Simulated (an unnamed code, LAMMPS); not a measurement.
## A ladder of settings on ionic liquid EMIM+ FSI- with water at 400 K (93 atoms)

Aim: see how far forces, energy, pressure and gap of ionic liquid EMIM+ FSI- with water at 400 K (93 atoms) move when the settings change, and what each change costs. A setting counts as converged where the r.m.s. difference of forces stays under 1 % of the r.m.s. force.

Program: the unnamed code. Level of theory: Kohn-Sham DFT, PBE+D4, PAW (set soft_2), plane waves. Results are calculated unless marked as measured.

Most raw output is cut from this account.

## 1. Starting point

The cell holds 93 atoms: 18 C, 9 N, 39 H, 6 S, 15 O and 6 F. Its edges and angles: a = 10.310 Å, b = 10.310 Å, c = 10.310 Å, α = 90.0°, β = 90.0°, γ = 90.0°. 3 EMIM+, 3 FSI-, 3 H2O placed at random, at 1.41 g/cm³; overlaps pushed apart, then 10 ps at 700 K with MMFF94 bonds, angles, torsions, charges and radii (Halgren, J. Comput. Chem. 17, 490 (1996)) in harmonic and 12-6 forms; SPC/E water (Berendsen, Grigera and Straatsma, J. Phys. Chem. 91, 6269 (1987)); charges of ions scaled by 0.8. Snapshot after 30 ps at 400 K and fixed volume.

Before any run, some limits are plain. The network of contacts between molecules at the start is that of the classical potential that made the cell, and needn't be the one that DFT or experiment would give. The density was typed from a rule of thumb and may lie off the real one at this temperature. Sampling is at Γ alone, for a cell whose shortest periodic width is 10 Å.

## 2. Making the structure

A classical potential supplies the starting structure, since it reaches far longer times than DFT.

This step: classical MD, MMFF94 bonds, angles, torsions, charges and radii (Halgren, J. Comput. Chem. 17, 490 (1996)) in harmonic and 12-6 forms; SPC/E water (Berendsen, Grigera and Straatsma, J. Phys. Chem. 91, 6269 (1987)); charges of ions scaled by 0.8 (LAMMPS 22 Jul 2025 - Update 4).

in.lmp

```
# ionic liquid EMIM+ FSI- with water
units real
atom_style full
boundary p p p
bond_style harmonic
angle_style harmonic
dihedral_style opls
improper_style harmonic
special_bonds lj 0 0 0.5 coul 0 0 0.75
read_data data.lmp
neigh_modify delay 0 every 1 check yes one 4000
comm_modify cutoff 12.0
timestep 0.5
thermo_style custom step time temp pe press density
thermo_modify norm yes
# push overlapping molecules apart
pair_style soft 2.6
pair_coeff * * 0.0
variable a equal ramp(1,60)
fix ad all adapt 1 pair soft a * * v_a
velocity all create 700 137187 mom yes dist gaussian
fix lim all nve/limit 0.03
fix lan all langevin 700 700 50 137188 zero yes
thermo 1000
run 3000 post no
unfix ad
pair_style lj/cut/coul/long 9.0
pair_modify mix arithmetic tail yes
pair_coeff 1 1 0.0678 3.3680   # C
pair_coeff 2 2 0.0721 3.1460   # N
pair_coeff 3 3 0.0678 3.5860   # C
pair_coeff 4 4 0.0678 3.3270   # C
pair_coeff 5 5 0.0216 2.5400   # H
pair_coeff 6 6 0.0721 3.5530   # N
# [... 24 lines left out ...]
compute msd all msd com yes
thermo 7500
fix md all nvt temp 400 400 100
run 30000 post no
print "== T400: mean square displacement over the hold $(c_msd[4]:%.2f) A^2"
unfix md
uncompute msd
write_dump all custom T400.dump id type xs ys zs modify sort id
```

Command:

```console
lmp -in in.lmp -log none -nocite
```

The input also reads data.lmp (atoms, bonds and types; not printed here).

## 3. Plane-wave single point

The first run fixes the reference, at a cutoff of 420 eV.

input.yaml

```yaml
crystal:
  lattice:
    - [10.30994, 0.0, 0.0]
    - [0.0, 10.30994, 0.0]
    - [0.0, 0.0, 10.30994]
  atoms:
    - { symbol: C, position: [0.26176, 0.64874, 0.29728] }
    - { symbol: C, position: [0.3562, 0.65893, 0.17786] }
    - { symbol: "N", position: [0.4765, 0.72271, 0.19519] }
    - { symbol: C, position: [0.52974, 0.82006, 0.11566] }
    - { symbol: C, position: [0.64562, 0.85315, 0.16329] }
    - { symbol: "N", position: [0.65923, 0.78049, 0.27764] }
    - { symbol: C, position: [0.76232, 0.79105, 0.36388] }
    - { symbol: C, position: [0.55116, 0.71032, 0.30051] }
    - { symbol: H, position: [0.23587, 0.74073, 0.32862] }
    - { symbol: H, position: [0.30401, 0.59614, 0.37228] }
    - { symbol: H, position: [0.17841, 0.59275, 0.26671] }
    - { symbol: H, position: [0.38439, 0.56207, 0.16627] }
    - { symbol: H, position: [0.30439, 0.68999, 0.0971] }
    - { symbol: H, position: [0.47642, 0.86174, 0.03985] }
    - { symbol: H, position: [0.71651, 0.92006, 0.13082] }
    - { symbol: H, position: [0.73406, 0.84028, 0.45368] }
    - { symbol: H, position: [0.84016, 0.84889, 0.31547] }
    - { symbol: H, position: [0.79379, 0.6918, 0.38212] }
    - { symbol: H, position: [0.5334, 0.64435, 0.37854] }
    - { symbol: C, position: [0.96899, 0.74341, 0.06998] }
    - { symbol: C, position: [0.02903, 0.68804, 0.94862] }
    - { symbol: "N", position: [0.97737, 0.56667, 0.91911] }
    - { symbol: C, position: [0.91294, 0.52877, 0.81199] }
    - { symbol: C, position: [0.89202, 0.39988, 0.82162] }
    - { symbol: "N", position: [0.93287, 0.36699, 0.94251] }
    - { symbol: C, position: [0.93323, 0.24146, 0.99968] }
    - { symbol: C, position: [0.97372, 0.47518, 0.00686] }
    - { symbol: H, position: [0.86188, 0.75377, 0.06736] }
    - { symbol: H, position: [0.01197, 0.84776, 0.07066] }
    - { symbol: H, position: [0.00463, 0.68328, 0.15283] }
    - { symbol: H, position: [0.00311, 0.75991, 0.88076] }
    - { symbol: H, position: [0.13523, 0.67532, 0.95757] }
    - { symbol: H, position: [0.89912, 0.59924, 0.73202] }
    - { symbol: H, position: [0.85968, 0.32477, 0.7567] }
    - { symbol: H, position: [0.02396, 0.22237, 0.04298] }
    - { symbol: H, position: [0.93279, 0.173, 0.91863] }
    - { symbol: H, position: [0.85006, 0.22287, 0.06603] }
    - { symbol: H, position: [0.01591, 0.47705, 0.1022] }
    - { symbol: C, position: [0.5134, 0.39284, 0.71501] }
    - { symbol: C, position: [0.39928, 0.41173, 0.80293] }
    - { symbol: "N", position: [0.31452, 0.29772, 0.81134] }
    - { symbol: C, position: [0.29802, 0.21528, 0.91592] }
    - { symbol: C, position: [0.23642, 0.10554, 0.87118] }
    - { symbol: "N", position: [0.18682, 0.13747, 0.74804] }
    - { symbol: C, position: [0.10283, 0.06564, 0.66771] }
    - { symbol: C, position: [0.26721, 0.2307, 0.71223] }
    - { symbol: H, position: [0.59692, 0.4629, 0.72804] }
    - { symbol: H, position: [0.47775, 0.3989, 0.61441] }
    - { symbol: H, position: [0.55971, 0.29368, 0.72979] }
    - { symbol: H, position: [0.41302, 0.45453, 0.89989] }
    - { symbol: H, position: [0.34391, 0.4761, 0.74555] }
    - { symbol: H, position: [0.34359, 0.24043, 0.01144] }
    - { symbol: H, position: [0.19492, 0.0196, 0.92864] }
    - { symbol: H, position: [0.03548, 0.00741, 0.73083] }
    - { symbol: H, position: [0.15687, 0.00339, 0.5962] }
    - { symbol: H, position: [0.04659, 0.13023, 0.61396] }
    - { symbol: H, position: [0.2682, 0.25918, 0.60342] }
    - { symbol: "N", position: [0.66071, 0.02067, 0.65685] }
    - { symbol: S, position: [0.66005, 0.96442, 0.79682] }
    - { symbol: O, position: [0.73959, 0.03139, 0.89348] }
    - { symbol: O, position: [0.66076, 0.82294, 0.80645] }
    - { symbol: F, position: [0.52702, 0.99028, 0.84953] }
    - { symbol: S, position: [0.54572, 0.95852, 0.58274] }
    - { symbol: O, position: [0.52976, 0.81704, 0.57952] }
    - { symbol: O, position: [0.42477, 0.02489, 0.58786] }
    - { symbol: F, position: [0.59583, 0.98287, 0.43862] }
    - { symbol: "N", position: [0.25394, 0.14914, 0.35901] }
    - { symbol: S, position: [0.18828, 0.28386, 0.32565] }
    - { symbol: O, position: [0.19191, 0.33356, 0.19695] }
    - { symbol: O, position: [0.19322, 0.38824, 0.42254] }
    - { symbol: F, position: [0.04243, 0.24177, 0.32846] }
    - { symbol: S, position: [0.19093, 0.03195, 0.29137] }
    - { symbol: O, position: [0.08892, 0.97575, 0.36384] }
    - { symbol: O, position: [0.18568, 0.02299, 0.15505] }
    - { symbol: F, position: [0.29488, 0.92867, 0.32192] }
    - { symbol: "N", position: [0.6927, 0.22816, 0.27964] }
    - { symbol: S, position: [0.73198, 0.35125, 0.35011] }
    - { symbol: O, position: [0.63308, 0.42495, 0.41873] }
    [... 9 atom lines left out ...]
    - { symbol: O, position: [0.00326, 0.80771, 0.54347] }
    - { symbol: H, position: [0.03815, 0.85624, 0.46708] }
    - { symbol: H, position: [0.99332, 0.71401, 0.52046] }
    - { symbol: O, position: [0.37223, 0.81061, 0.79781] }
    - { symbol: H, position: [0.34391, 0.90006, 0.77322] }
    - { symbol: H, position: [0.45285, 0.78767, 0.74901] }
kpoints:
  mp_grid: { grid: [1, 1, 1] }
hamiltonian:
  xc: pbe
  dispersion: d4
scf:
  occupations: { method: fermi_dirac, width: 0.025 }
output:
  forces: true
  stress: true
  populations: true
  dos:
    method: { smearing: { sigma: 0.08 } }
    de: 0.1
    projected: { site_lists: { C: [C], F: [F], H: [H], "N": ["N"], O: [O] } }
  eigenvalues: true
  write_density: true
  write_potential: true
  volumetric_format: npy
  elf: true
```

Command:

```console
dft run input.yaml --threads 4 --pin off --max-ram 8192MiB --backend cpu --events-out ev --progress --plain --runs-dir out
```

It took 8 s on 4 threads of Intel Xeon Platinum 8488C (Sapphire Rapids), shared host; peak memory 1.3 GiB.

The program notes that the exchange-correlation potential is rough where the density is thin.

Numbers from this run:

```
free energy                                      : -27358.0472 eV
free energy per atom                             : -294.1726 eV/atom
SCF cycles                                       : 10
pressure                                         : 3.319 GPa
r.m.s. force component                           : 1.237 eV/Å
longest force                                    : 6.386 eV/Å
Fermi energy                                     : 1.783 eV
gap (highest filled to lowest empty level) : 3.458 eV
spilling of the projection                       : 0.01745
```

The r.m.s. force component of 1.2 eV/Å and the pressure of 3.3 GPa set the scale for the differences below.

## 4. Support functions medium

The cell is solved in localised support functions. Besides, the program derives a nominal cutoff of 631 eV for this run, against the reference's 420.

This step: Kohn-Sham DFT, PBE+D4, PAW (set soft_2), localised support functions (medium) (unnamed code).

input.yaml, the sections that differ from step 3:

```yaml
scf:
  occupations: { method: fermi_dirac, width: 0.025 }
  eigensolver: { kind: { support_functions: { accuracy: medium } } }
  max_iter: 150
output:
  forces: true
  stress: true
  populations: true
  dos:
    method: { smearing: { sigma: 0.15 } }
    de: 0.1
    projected: { site_lists: { C: [C], F: [F], H: [H], "N": ["N"], O: [O] } }
  eigenvalues: true
# crystal, kpoints, hamiltonian: as in step 3
```

The job ended after 1.9 min (4 threads; peak memory 2.7 GiB).

The program notes that the band table was not solved further than the SCF left it and it switched symmetry off.

Keys that differ from the reference: support_functions.accuracy = "medium" and scf.max_iter = 150.

Forces differ from the reference by 5.8 meV/Å r.m.s., 0.47 % of their size, within a tolerance of 1 %; the energy by -4.8 meV/atom and the pressure by -0.022 GPa. It took 1.9 min and 15 cycles; the reference's time can't be set against it, since the two runs asked for unlike analyses.

## 5. Functional PBEsol+D4

PBEsol restores the gradient expansion of exchange for slowly varying densities and usually gives shorter bonds in solids than PBE. Besides, the parameters of the dispersion term change with the functional.

This step: Kohn-Sham DFT, PBEsol+D4, PAW (set soft_2), plane waves (unnamed code).

input.yaml, the sections that differ from step 4:

```yaml
hamiltonian:
  xc: pbesol
  dispersion: d4
scf:
  occupations: { method: fermi_dirac, width: 0.025 }
output:
  forces: true
  stress: true
  populations: intrinsic
  dos:
    method: { smearing: { sigma: 0.1 } }
    de: 0.1
    projected: { site_lists: { C: [C], F: [F], H: [H], "N": ["N"], O: [O] } }
  eigenvalues: true
# crystal, kpoints: as in step 4
```

It took 9.4 s on 4 threads; peak memory 1.3 GiB; 33 s of CPU time.

Forces differ from the reference by 147 meV/Å r.m.s., 12 % of their size; the pressure by -0.97 GPa and the gap by -0.0051 eV.

## 6. Accuracy high

The program's preset is set to high. The cutoff stays at 420 eV, so this doesn't test the plane-wave basis.

This step: Kohn-Sham DFT, PBE+D4, PAW (set soft_2), plane waves (unnamed code).

input.yaml: that of step 5 with these lines changed.

```diff
@@ -10,3 +10,3 @@
 hamiltonian:
-  xc: pbesol
+  xc: pbe
   dispersion: d4
@@ -23 +23,2 @@
   eigenvalues: true
+accuracy: high
```

It took 12 s on 4 threads; peak memory 1.4 GiB; 41 s of CPU time.

Forces differ from the reference by 0.016 meV/Å r.m.s., 0.0013 % of their size, well within a tolerance of 1 %. It took 12 s and 13 cycles; the reference's time can't be set against it, since the two runs asked for unlike analyses.

## 7. Cutoff 350 eV

The basis is cut, and this run measures the price in accuracy. It goes from 420 to 350 eV.

input.yaml, the sections that differ from step 6:

```yaml
output:
  forces: true
  stress: true
  populations: true
  dos:
    method: { smearing: { sigma: 0.15 } }
    de: 0.1
    projected: { site_lists: { C: [C], F: [F], H: [H], "N": ["N"], O: [O] } }
  eigenvalues: true
basis:
  ecutwfc: "350 eV"
# crystal, kpoints, hamiltonian, scf: as in step 6
# accuracy: removed
```

Elapsed: 7.8 s, on 4 threads; peak memory 1 GiB; 28 s of CPU time.

The program notes that the cutoff lies under the one recommended for these potentials.

Forces differ from the reference by 18 meV/Å r.m.s., 1.5 % of their size, over a tolerance of 1 %; the energy by +36 meV/atom and the pressure by +0.10 GPa.

## 8. Functional PBE0+D4

PBE0 mixes in a quarter of exact exchange at all ranges. Besides, the parameters of the dispersion term change with the functional.

This step: Kohn-Sham DFT, PBE0+D4, PAW (set soft_2), plane waves (unnamed code).

input.yaml, the sections that differ from step 7:

```yaml
hamiltonian:
  xc: pbe0
  dispersion: d4
output:
  forces: true
  stress: true
  populations: intrinsic
  dos:
    method: { smearing: { sigma: 0.08 } }
    de: 0.1
    projected: { site_lists: { C: [C], F: [F], H: [H], "N": ["N"], O: [O] } }
  eigenvalues: true
# crystal, kpoints, scf: as in step 7
# basis: removed
```

Wall time 2 min (4 threads); peak memory 2.5 GiB.

The program notes that the exchange threshold is loose for the stress and the SCF threshold is loose for the stress.

Forces differ from the reference by 416 meV/Å r.m.s., 34 % of their size; the pressure by -3.6 GPa and the gap by +2.7 eV. It took 2 min and 20 cycles; the reference's time can't be set against it, since the two runs asked for unlike analyses.

## 9. R2SCAN+rVV10 (500 eV)

The model changes to r2SCAN+rVV10: the semilocal functional is swapped along with the treatment of dispersion, so the differences belong to both. Besides, the cutoff goes from 420 to 500 eV.

This step: Kohn-Sham DFT, r2SCAN+rVV10, PAW (set soft_2), plane waves (unnamed code).

input.yaml, the sections that differ from step 8:

```yaml
hamiltonian:
  xc: r2scan
  dispersion: rvv10
output:
  forces: true
  stress: true
  populations: true
  dos:
    method: { smearing: { sigma: 0.15 } }
    de: 0.1
    projected: { site_lists: { C: [C], F: [F], H: [H], "N": ["N"], O: [O] } }
  eigenvalues: true
# crystal, kpoints, scf: as in step 8
```

Elapsed: 1.8 min, on 4 threads; peak memory 4.1 GiB.

Keys that differ from the reference: hamiltonian.dispersion = "rvv10" and hamiltonian.xc = "r2scan".

Forces differ from the reference by 249 meV/Å r.m.s., 20 % of their size; the pressure by -2.4 GPa and the gap by +0.51 eV. It took 1.8 min and 10 cycles; the reference's time can't be set against it, since the two runs asked for unlike analyses.

## 10. Another setting: crystal.symmetry.detect = false and total_charge = 1

Changed here: crystal.symmetry.detect = false and total_charge = 1.

This step: Kohn-Sham DFT, PBE+D4, PAW (set soft_2), plane waves (unnamed code).

input.yaml: that of step 9 with these lines changed.

```diff
@@ -7,2 +7,3 @@
     [... the 93 atom lines of step 3 ...]
+  symmetry: { detect: false }
 kpoints:
@@ -10,4 +11,4 @@
 hamiltonian:
-  xc: r2scan
-  dispersion: rvv10
+  xc: pbe
+  dispersion: d4
 scf:
@@ -17,5 +18,5 @@
   stress: true
-  populations: true
+  populations: intrinsic
   dos:
-    method: { smearing: { sigma: 0.15 } }
+    method: { smearing: { sigma: 0.08 } }
     de: 0.1
@@ -23 +24,2 @@
   eigenvalues: true
+total_charge: 1
```

The job ended after 14 s (4 threads; peak memory 1.3 GiB).

Forces differ from the reference by 96 meV/Å r.m.s., 7.7 % of their size. It took 14 s and 36 cycles; the reference's time can't be set against it, since the two runs asked for unlike analyses.

## 11. The ladder side by side

Differences are against the plane-wave reference (Kohn-Sham DFT, PBE+D4, PAW (set soft_2), plane waves), whose r.m.s. force component is 1.24 eV/Å. Energies are set beside the reference only for runs with its functional, potentials and electron count. The program adds a Pulay correction for the finite basis to its stress, so pressure follows the cutoff otherwise than in a code without one. Times are for 4 threads of Intel Xeon Platinum 8488C (Sapphire Rapids), shared host. The reference's time includes ELF and grids, which some other runs skip.

```tsv
run	Δ force, r.m.s. (meV/Å)	share of r.m.s. force (%)	Δ energy (meV/atom)	Δ pressure (GPa)	Δ gap (eV)	cycles	time	host memory (GiB)
reference	-	-	-	-	-	10	8 s	1.3
support functions medium	5.83	0.471	-4.79	-0.0223	1.0e-4	15	1.9 min	2.7
functional PBEsol+D4	147	11.9	-	-0.970	-0.0051	10	9.4 s	1.3
accuracy high	0.016	0.0013	0	0	0	13	12 s	1.4
cutoff 350 eV	18.4	1.49	36.4	0.100	0.0046	10	7.8 s	1.0
functional PBE0+D4	416	33.6	-	-3.63	2.74	20	2 min	2.5
r2SCAN+rVV10 (500 eV)	249	20.1	-	-2.41	0.515	10	1.8 min	4.1
crystal.symmetry.detect = false and total_charge = 1	95.5	7.72	-	-	-	36	14 s	1.3
```

(Part 1 of 2 ends here.)

[Logs are printed without paths, hosts, clocks, repeated set-up lines and the standing remarks that a program may print on its own settings, such as how far it seeks lower states.]

[Hosts, paths, dates, database ids (printed as entryN), source tags and the programs' standing remarks are cut or masked in the printed files.]

[The MMFF94 radii named for the starting cell were scaled by 0.96; in molecules described by MMFF94, hydrogen bound to N, O or S took a small fixed 12-6 site in their place.]
